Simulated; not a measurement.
# ScIn3: spectral function in the small cell's zone, part 2 of 2

How much of the parent's band structure survives the superstructure in ScIn3?

DFT, r2SCAN, plane-wave PAW, default files, scalar-relativistic (the session's first sound run).

So far: The structure; Unfolding onto the small cell.

**2. Unfolding onto the small cell (continued)**

Shapes are the site's partial DOS without matrix elements, which overweights lines from ligand s bands. The intensity, Sc L-alpha by emission energy less the core level's binding energy, zero at the Fermi level; read off at these points:

```
emission energy less the core level's binding energy (eV)  intensity, Sc L-alpha (% of the unpolarised maximum)
                                                    -29.0                                                0.0272
                                                    -28.0                                                0.0265
                                                    -27.0                                                0.0282
                                                    -26.0                                                0.0308
                                                    -25.0                                                0.0342
                                                    -24.0                                                0.0385
                                                    -23.0                                                0.0439
                                                    -22.0                                                0.0509
                                                    -21.0                                                0.0605
                                                    -20.0                                                0.0748
                                                    -19.0                                                0.0986
                                                    -18.0                                                 0.147
                                                    -17.0                                                 0.290
                                                    -16.0                                                  1.15
                                                    -15.0                                                  1.73
                                                    -14.0                                                 0.409
                                                    -13.0                                                 0.254
                                                    -12.0                                                 0.251
                                                    -11.0                                                 0.318
                                                    -10.0                                                 0.574
                                                     -9.0                                                  1.58
                                                     -8.0                                                  3.54
                                                     -7.0                                                  5.28
                                                     -6.0                                                  9.32
                                                     -5.0                                                  16.2
                                                     -4.0                                                  16.4
                                                     -3.0                                                  27.7
                                                     -2.0                                                  59.5
                                                     -1.2                                                  99.3
                                                     -1.0                                                  90.6
                                                      0.0                                                  50.7
                                                      1.0                                                  2.54
```

Window up to 4.7 eV. Shell moments, by row:

| element | shell | occupied states an atom | centre of occupied part (eV) | rms width of occupied part (eV) | centre up to the window's top (eV) | rms width up to the window's top (eV) |
| --- | --- | --- | --- | --- | --- | --- |
| In | 5s | 1.095 | -5.798 | 2.969 | -2.714 | 4.688 |
| In | 5p | 2.108 | -4.172 | 3.765 | -1.583 | 4.533 |
| In | 4d | 9.977 | -15.31 | 0.7127 | -15.28 | 0.9936 |
| Sc | 4s | 0.3528 | -6.685 | 3.523 | -0.767 | 5.191 |
| Sc | 3p | 5.935 | -29.8 | 0.006251 | -29.8 | 0.006251 |
| Sc | 4p* | 0.128 | -3.822 | 3.099 | 2.061 | 2.977 |
| Sc | 3d | 2.106 | -2.237 | 2.384 | 1.069 | 2.299 |

Shapes are the site's partial DOS without matrix elements, which overweights lines from ligand s bands. Emission peaks, by row:

```
      line  energy (eV)  height (%)
Sc L-alpha           -5       16.28
Sc L-alpha         -1.2         100
Sc L-alpha         -0.3       83.57
```

The spectra weight each projected shell by its atomic cross section (Dirac–Hartree–Slater) and angular factor, for linear light with the analyser at 0° from the polarisation. Broadening, on top of any smearing of the DOS itself: a Gaussian of 0.15 eV and a Lorentzian of 0.05 eV plus 0.05 times the binding energy (full widths), Fermi edge at 20 K. Curves are cut 10 eV under the photon energy, above any shell that the free atom's threshold puts out of reach, or at the lower edge of the window: 11.2 eV at 21.2 eV, 30 eV at 60 eV, 30 eV at 1486.7 eV, 30 eV at 5414.7 eV and 30 eV at 5950 eV. A star in tables and legends marks shells that hold the states left over by the projection (0.2 % of the filled ones), a stand-in for orbitals that the files don't project on. Dipole terms alone, which is rough above 3 keV; no background, satellites or final-state effects.

How the area divides among the shells (%):

```
shell  21.2 eV  60 eV  1486.7 eV  5414.7 eV  5950 eV
In 5s      0.1    0.3        2.1       10.5     12.0
In 5p     44.0    0.1        1.8        5.4      5.8
In 4d      0.0   96.9       90.9       79.6     77.7
Sc 3p      0.0    0.2        5.1        4.2      4.1
Sc 3d     55.2    2.5        0.1        0.0      0.0
```

States with weight above 0.08 nearest the zero at Γ of the zone, within the window kept, -9.0 to 3.2 eV (levels that the program groups as degenerate share a row):

```
E (eV)  weight, total
 -2.67           0.11
  1.42           0.67
  3.11           0.35
```

States with weight above 0.08 nearest the zero at X of the zone, within the window kept, -9.0 to 3.2 eV (levels that the program groups as degenerate share a row):

```
E (eV)  weight, total
 -2.67           0.63
 -2.27           0.99
  1.42           0.78
  2.73           0.32
  3.11           0.55
```

States with weight above 0.08 nearest the zero at U of the zone, within the window kept, -9.0 to 3.2 eV (levels that the program groups as degenerate share a row):

```
E (eV)  weight, total
 -4.90           0.16
 -1.59           0.80
 -1.20           0.66
 -0.34           0.63
  0.32           0.15
  1.09           0.17
  2.20           0.34
  2.23           0.35
  2.93           0.40
```

States with weight above 0.08 nearest the zero at K of the zone, within the window kept, -9.0 to 3.2 eV (levels that the program groups as degenerate share a row):

```csv
E (eV),"weight, total"
-4.90,0.16
-1.59,0.80
-1.20,0.66
-0.34,0.63
0.32,0.15
1.09,0.17
2.20,0.34
2.23,0.35
2.93,0.40
```

At the Fermi level the DOS is 1.83 states/eV a cell, and on the broadened curves In 5p holds 37 % of the total there.

**3. With spin–orbit coupling**

This step: DFT, r2SCAN, plane-wave PAW, default files, with spin-orbit coupling.

Spin–orbit coupling splits and shifts levels of heavy atoms, so the bands are solved again with spinors.

input.yaml

```yaml
crystal:
  lattice:
    - [4.46, 0.0, 0.0]
    - [0.0, 4.46, 0.0]
    - [0.0, 0.0, 4.46]
  atoms:
    - { symbol: In, position: [0.5, 0.5, 0.0] }
    - { symbol: In, position: [0.5, 0.0, 0.5] }
    - { symbol: In, position: [0.0, 0.5, 0.5] }
    - { symbol: Sc, position: [0.0, 0.0, 0.0] }
kpoints:
  mp_grid: { grid: [8, 8, 8] }
scf:
  occupations: { method: fermi_dirac, width: 0.05 }
  n_extra_bands: 20
hamiltonian:
  xc: r2scan
  pseudopotentials: { kind: paw_fr }
output:
  forces: true
  stress: true
  eigenstates:
    kpoints:
      - [0.0, 0.0, 0.0]
      - [0.0, 0.08333333, 0.0]
      - [0.0, 0.16666667, 0.0]
      - [0.0, 0.25, 0.0]
      - [0.0, 0.33333333, 0.0]
      - [0.0, 0.41666667, 0.0]
      # [... 44 more points ...]
      - [0.16666667, 0.0, 0.0]
      - [0.08333333, 0.0, 0.0]
    e_range: [-9.0, 4.0]
    unfold: { supercell_matrix: [[-1, 1, 1], [1, -1, 1], [1, 1, -1]] }
magnetization:
  noncollinear: true
  spin_orbit: true
```

Run with:

```sh
> dft run input.yaml --threads 4 --pin off --max-ram 10240MiB --backend cpu --events-out ev --progress --plain --runs-dir out
```

Numbers of over 12 decimals in the logs are rounded to 6 here.

The program printed:

```text
[...]
non-collinear run that drives no moment, with spin-orbit: no starting moment large enough to seed its density (crystal.atoms[].spin), no starting occupations that ask for one, no magnetisation constraint and no magnetic field, so the semilocal B_xc is pinned to zero
Crystal: 4 atoms, lattice volume = 88.717 Å³
Basis set: ecut = 500 eV, 2301 PW (Γ), exchange–correlation on 144×144×144 points (64 copies of the dense FFT grid, shifted against one another)
Bands: 70, of which v1, the nominal top of the filled ones, is band 50 counted from 1 (49 counted from 0)
Symmetry: 48 space group operations + 48 with time reversal
[...]
k-points: 35 of 512
Projection manifold: j_resolved (fully-relativistic pseudo-atomic orbitals)
[...]
SCF iter   1: F=—  HF=-18948.587725 eV  |F-HF|=—  |Δ(HF+E_count)|=         —  Δρ=4.02e-2  dr2=3.58e0  dr2_τ=1.42e-2  dr2_m=0.00e0 (ungated)  ethr=3.10e-3  |M|=0.00e0 ∫|m|=0.00e0 μB  |m|>n=0.0e0 m-floor=0.0e0 τ_xc=0.0e0  β_m=0.30  ⟨swp⟩=6.1  Hψ=5646  notcnv=0  defer=92
[...]
spin=Noncollinear: Kerker preconditioning applied to the charge; magnetization (m_x, m_y, m_z) channels mix plain (no charge-response kernel on spin).
SCF iter   2: F=—  HF=-18948.240982 eV  |F-HF|=—  |Δ(HF+E_count)|=   3.47e-1  Δρ=2.37e-2  dr2=1.07e0  dr2_τ=2.60e-3  dr2_m=0.00e0 (ungated)  ethr=3.10e-3  |M|=0.00e0 ∫|m|=0.00e0 μB  |m|>n=0.0e0 m-floor=0.0e0 τ_xc=0.0e0  β_m=0.45  ⟨swp⟩=2.0  Hψ=1626  notcnv=0  defer=290
[...]
SCF iter   9: F=-18948.140350 eV  HF=-18948.140350 eV  |F-HF|=8.74e-9  |Δ(HF+E_count)|=   1.14e-7  Δρ=3.96e-6  dr2=1.50e-8  dr2_τ=1.32e-10  dr2_m=0.00e0 (ungated)  ethr=2.00e-10  |M|=0.00e0 ∫|m|=0.00e0 μB  |m|>n=0.0e0 m-floor=0.0e0 τ_xc=0.0e0  ⟨swp⟩=10.8  Hψ=5832  notcnv=0
SCF 1 converged in 9 iterations: F = -18948.140350 eV  dr2 = 1.50e-8
[...]
NSCF: frozen V_eff on 52 k-points
SCF converged after 9 iterations
Magnetization: |M| = 0.0000 μB,  M = (+0.0000, +0.0000, +0.0000) μB
Absolute magnetization: 0.0000 μB (∫|m|)
  site 0: m = (+0.0000, +0.0000, +0.0000) μB, |m| = 0.0000 μB  (R = 1.30 Å)
  site 1: m = (+0.0000, +0.0000, +0.0000) μB, |m| = 0.0000 μB  (R = 1.30 Å)
  site 2: m = (+0.0000, +0.0000, +0.0000) μB, |m| = 0.0000 μB  (R = 1.30 Å)
  site 3: m = (+0.0000, +0.0000, +0.0000) μB, |m| = 0.0000 μB  (R = 1.30 Å)
Free energy (F): -18948.140350 eV
[...]
Internal energy: -18948.128443 eV  (E = F + TS)
E sigma→0 (E₀):  -18948.134397 eV
Entropy (-TS):   -0.011907 eV (-2.977 meV/atom)
Fermi energy:    12.372863 eV
[...]
--- Stress (GPa, compression-positive) ---
        1.378140       0.000000      -0.000000
       -0.000000       1.378140       0.000000
        0.000000       0.000000       1.378140
  P = ⅓ Tr σ = 1.3781 GPa (13.781 kbar)
--- Band table (eV; the first three rows and the last of 35) ---
  k-point 0: bands = [... 46 lower, 10.0460, 10.0460, 10.2059, 10.2059, 13.7873, 13.7873, 13.7873, 13.7873, ... 16 higher]
  k-point 1: bands = [... 46 lower, 10.2424, 10.2424, 11.2940, 11.2940, 13.6730, 13.6730, 13.7084, 13.7084, ... 16 higher]
  k-point 2: bands = [... 46 lower, 10.4775, 10.4775, 12.3219, 12.3219, 13.4747, 13.4747, 13.5476, 13.5476, ... 16 higher]
  k-point 34: bands = [... 46 lower, 8.9314, 8.9314, 8.9314, 8.9314, 9.0875, 9.0875, 13.9077, 13.9077, ... 16 higher]
```

Elapsed: 36 s, on 4 threads of Intel Xeon Platinum 8488C (Sapphire Rapids), shared host; peak memory 1.4 GiB; 2.3 min of CPU time.

Numbers from this step:

| Quantity | Value |
| --- | --- |
| free energy | -18948.1404 eV |
| energy at zero smearing | -18948.1344 eV |
| smearing term TS | 0.01191 eV |
| Fermi energy | 12.37 eV |
| pressure | 1.378 GPa |

A(k,E), total over k along the path and E. Zero: Fermi level.

Ten even steps from '0' (0.00 eV⁻¹) to '9' (3.04 eV⁻¹), each cell a mean:
```
211212543313211122113664014325
000000233552232101233224313112
110001113334422111124555662121
543446641134320254120110258676
011131122121001201110000034521
000010004230001000000000011300
000001003523210000101000022210
000002002242100000000000014010
000100226820000000002000136311
001010376510000000000000345873
000000641110000000000201431169
000000210030000000000325320002
000000310011000000000144210000
000000000002000000000121200000
000003000001000000000023100000
000001000100000000000151000000
000012000011000000000310000000
000020000003100000000100000000
000020000000000000001200000000
000220000001300000003000000000
000200000000210000002000000000
000100000000030000012000000000
```
Columns: k along the path (Å⁻¹) from 0 to 6.32 (not evenly spaced); rows upwards: E (eV) from -8.7 to 3.25.

Peaks of A(k,E) at the labelled points: for each region the eleven nearest the zero at most, each over 6 % of that point's highest, and the highest may be left out; weight and spread sum the levels within three half widths or 0.3 eV, so near peaks share levels. Peaks of the spectral function:

| point | weight on | E (eV) | A (1/eV) | weight near the peak | rms spread of levels (eV) |
| --- | --- | --- | --- | --- | --- |
| Γ | total | -2.66 | 0.472 | 0.244 | 0.112 |
| Γ | total | 1.42 | 2.854 | 1.34 | 0.003 |
| Γ | total | 3.12 | 1.518 | 0.768 | 0.107 |
| X | total | -2.64 | 3.28 | 2.585 | 0.168 |
| X | total | -2.32 | 3.927 | 3.245 | 0.198 |
| X | total | 1.42 | 3.339 | 1.553 | 0.003 |
| X | total | 2.76 | 1.754 | 1.744 | 0.178 |
| X | total | 3.1 | 2.557 | 1.744 | 0.178 |
| U | total | -4.9 | 0.682 | 0.31 | 0 |
| U | total | -1.62 | 3.718 | 2.919 | 0.216 |
| U | total | -1.2 | 3.28 | 2.919 | 0.216 |
| U | total | -0.34 | 2.839 | 1.249 | 0 |
| U | total | 0.32 | 0.886 | 0.31 | 0 |
| U | total | 1.08 | 0.847 | 0.333 | 0 |
| U | total | 2.22 | 3.045 | 1.39 | 0.012 |
| U | total | 2.94 | 1.915 | 1.07 | 0.173 |
| K | total | -4.9 | 0.682 | 0.31 | 0 |
| K | total | -1.62 | 3.718 | 2.919 | 0.216 |
| K | total | -1.2 | 3.28 | 2.919 | 0.216 |
| K | total | -0.34 | 2.839 | 1.249 | 0 |
| K | total | 0.32 | 0.886 | 0.31 | 0 |
| K | total | 1.08 | 0.847 | 0.333 | 0 |
| K | total | 2.22 | 3.045 | 1.39 | 0.012 |
| K | total | 2.94 | 1.915 | 1.07 | 0.173 |
| L | total | -5.14 | 3.24 | 1.5 | 0.01 |
| L | total | -4.44 | 1.268 | 0.5 | 0 |
| L | total | -3.42 | 2.718 | 1.5 | 0.074 |
| L | total | 1.54 | 1.287 | 0.5 | 0 |
| L | total | 2.02 | 2.301 | 1 | 0 |
| L | total | 2.94 | 3.233 | 1.5 | 0.012 |
| W | total | -1.72 | 2.579 | 1.699 | 0.111 |
| W | total | -1.56 | 2.646 | 1.699 | 0.111 |
| W | total | -0.94 | 3.517 | 1.77 | 0.055 |
| W | total | 1.04 | 2.75 | 2.771 | 0.17 |
| W | total | 1.32 | 3.601 | 2.771 | 0.17 |
| W | total | 2.46 | 2.211 | 0.938 | 0 |
| W | total | 3.22 | 2.611 | 1.811 | 0.198 |

Levels are drawn here with a half width of 0.15 eV, so heights of A(k,E) don't compare between steps with other widths.

**4. Outcome**

```json
{"least gap of the main run, on its meshes and path": "under 0.05 eV or none", "weight of the stored levels near the edges (6 eV each way at most) held by levels of under half a state": "67 %, in 7.1 levels a point", "strongest listed peak within 13 eV of the zero, at 1486.7 eV": "6.0 eV binding, led by In 5s", "strongest listed peak within 13 eV of the zero, at 21.2 eV": "1.2 eV binding, mostly Sc 3d", "Sc 3d centre of the filled part": "-2.24 eV (2.1 states an atom)"}
```

What this shows: In ScIn3, 12 % of the unfolded weight of the stored levels near the edges (6 eV each way at most) lies in levels of weight 0.8 or more, which follow one band of the small cell, and 67 % in levels under 0.5; close or degenerate levels can share a band's weight without a visible splitting, and the cell has no clear gap on its mesh. At 21.2 eV the valence spectrum has its highest listed peaks within 10.8 eV at 0.1 eV (Sc 3d), 1.2 eV (Sc 3d) and 1.7 eV (Sc 3d). At 1486.7 eV the valence spectrum has its highest listed peaks within 13 eV at 0.1 eV (mixed, In 5s leading), 1.3 eV (In 5p), 2.2 eV (In 5p), 6.0 eV (mixed, In 5s leading) and 8.8 eV (mixed, In 4d leading), and the deeper In 4d line at 15.3 eV is higher still (without the spin–orbit splitting that a measurement shows). The shell named is the one with most of the intensity, cross sections included, not always the one with most states there. In the main run, from 1486.7 eV towards hard X-rays the In 5s share grows by 10 points, as its cross section falls more slowly with photon energy than those of the shells it gains on. Semilocal functionals put filled localised shells such as In 4d too near the top of the filled states. The small cell is a construct: the lattice that results if the sites told apart by the superstructure are taken as alike. No such crystal need exist. Point labels of the unfolded spectra are those of the small cell's ideal zone; band tables of other cells use their own zones, and a strained cell shifts the points a little. In an ordered cell, fractional weights come from the new period, which folds the small cell's bands onto each other and mixes them.

[Logs are printed without paths, hosts, clocks, repeated set-up lines and the standing remarks that a program may print on its own settings, such as how far it seeks lower states.]

[Hosts, paths, dates, database ids (printed as entryN), source tags and the programs' standing remarks are cut or masked in the printed files.]

[Maps of the electrostatic potential energy from the program leave out the sawtooth potential of an applied field or a dipole correction, so their vacuum need not be flat; work functions include it.]
